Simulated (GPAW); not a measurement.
Computed results, one entry a study.

### RbBr: optical spectrum from first principles

It takes space group Fm-3m (No. 225, cubic). The conventional cell has a = 6.854 Å, b = 6.854 Å, c = 6.854 Å, α = 90.00°, β = 90.00°, γ = 90.00°. Nearest to Rb lie 6 Br at 3.43 Å. Nearest to Br lie 6 Rb at 3.43 Å. Farther neighbours and most contacts between anions are not listed.

```
method                                                                                           : DFT, PBE, plane-wave PAW (GPAW data sets), scalar-relativistic, RPA, optical limit (and 2 further levels or steps)
program                                                                                          : GPAW 26.7.0
settings of one run                                                                              : response mesh 9×9×9, line width 0.15 eV, local field cutoff 60 eV, cutoff 500 eV, RPA kernel
cost                                                                                             : 3 runs, 73 s in all on 1 thread of Arm Neoverse V2, shared host (the runs of this entry)
notes                                                                                            : The database entry behind the starting cell differs from later determinations by our own check (about 0.5 % short). Excitons and phonon-assisted transitions are missing; PBE gaps are as a rule too small, which pulls the onset down and ε∞ up. Distinct maxima of Im ε, read by a parabola through the highest points, lie at 7.25 eV (2.8), 9.38 eV (2.5), 9.84 eV (2.7) and 15.92 eV (1.5).
electronic dielectric constant ε∞, mean over x, y and z (by symmetry where fewer were run) (RPA) : 2.35
main peak of Im epsilon, first axis                                                              : 7.25 eV
```

At this level (PBE, RPA) RbBr has ε∞ = 2.35 and n = 1.54 at 1550 nm, and Im ε peaks at 7.3 eV. On the mesh the gap is 4.37 eV and the least direct gap 4.37 eV.

[Machine, clock and banner lines and Python warnings are left out of the logs.]

[Logs are printed without paths, hosts, clocks, repeated set-up lines and the standing remarks that a program may print on its own settings, such as how far it seeks lower states.]

[Hosts, paths, dates, database ids (printed as entryN), source tags and the programs' standing remarks are cut or masked in the printed files.]
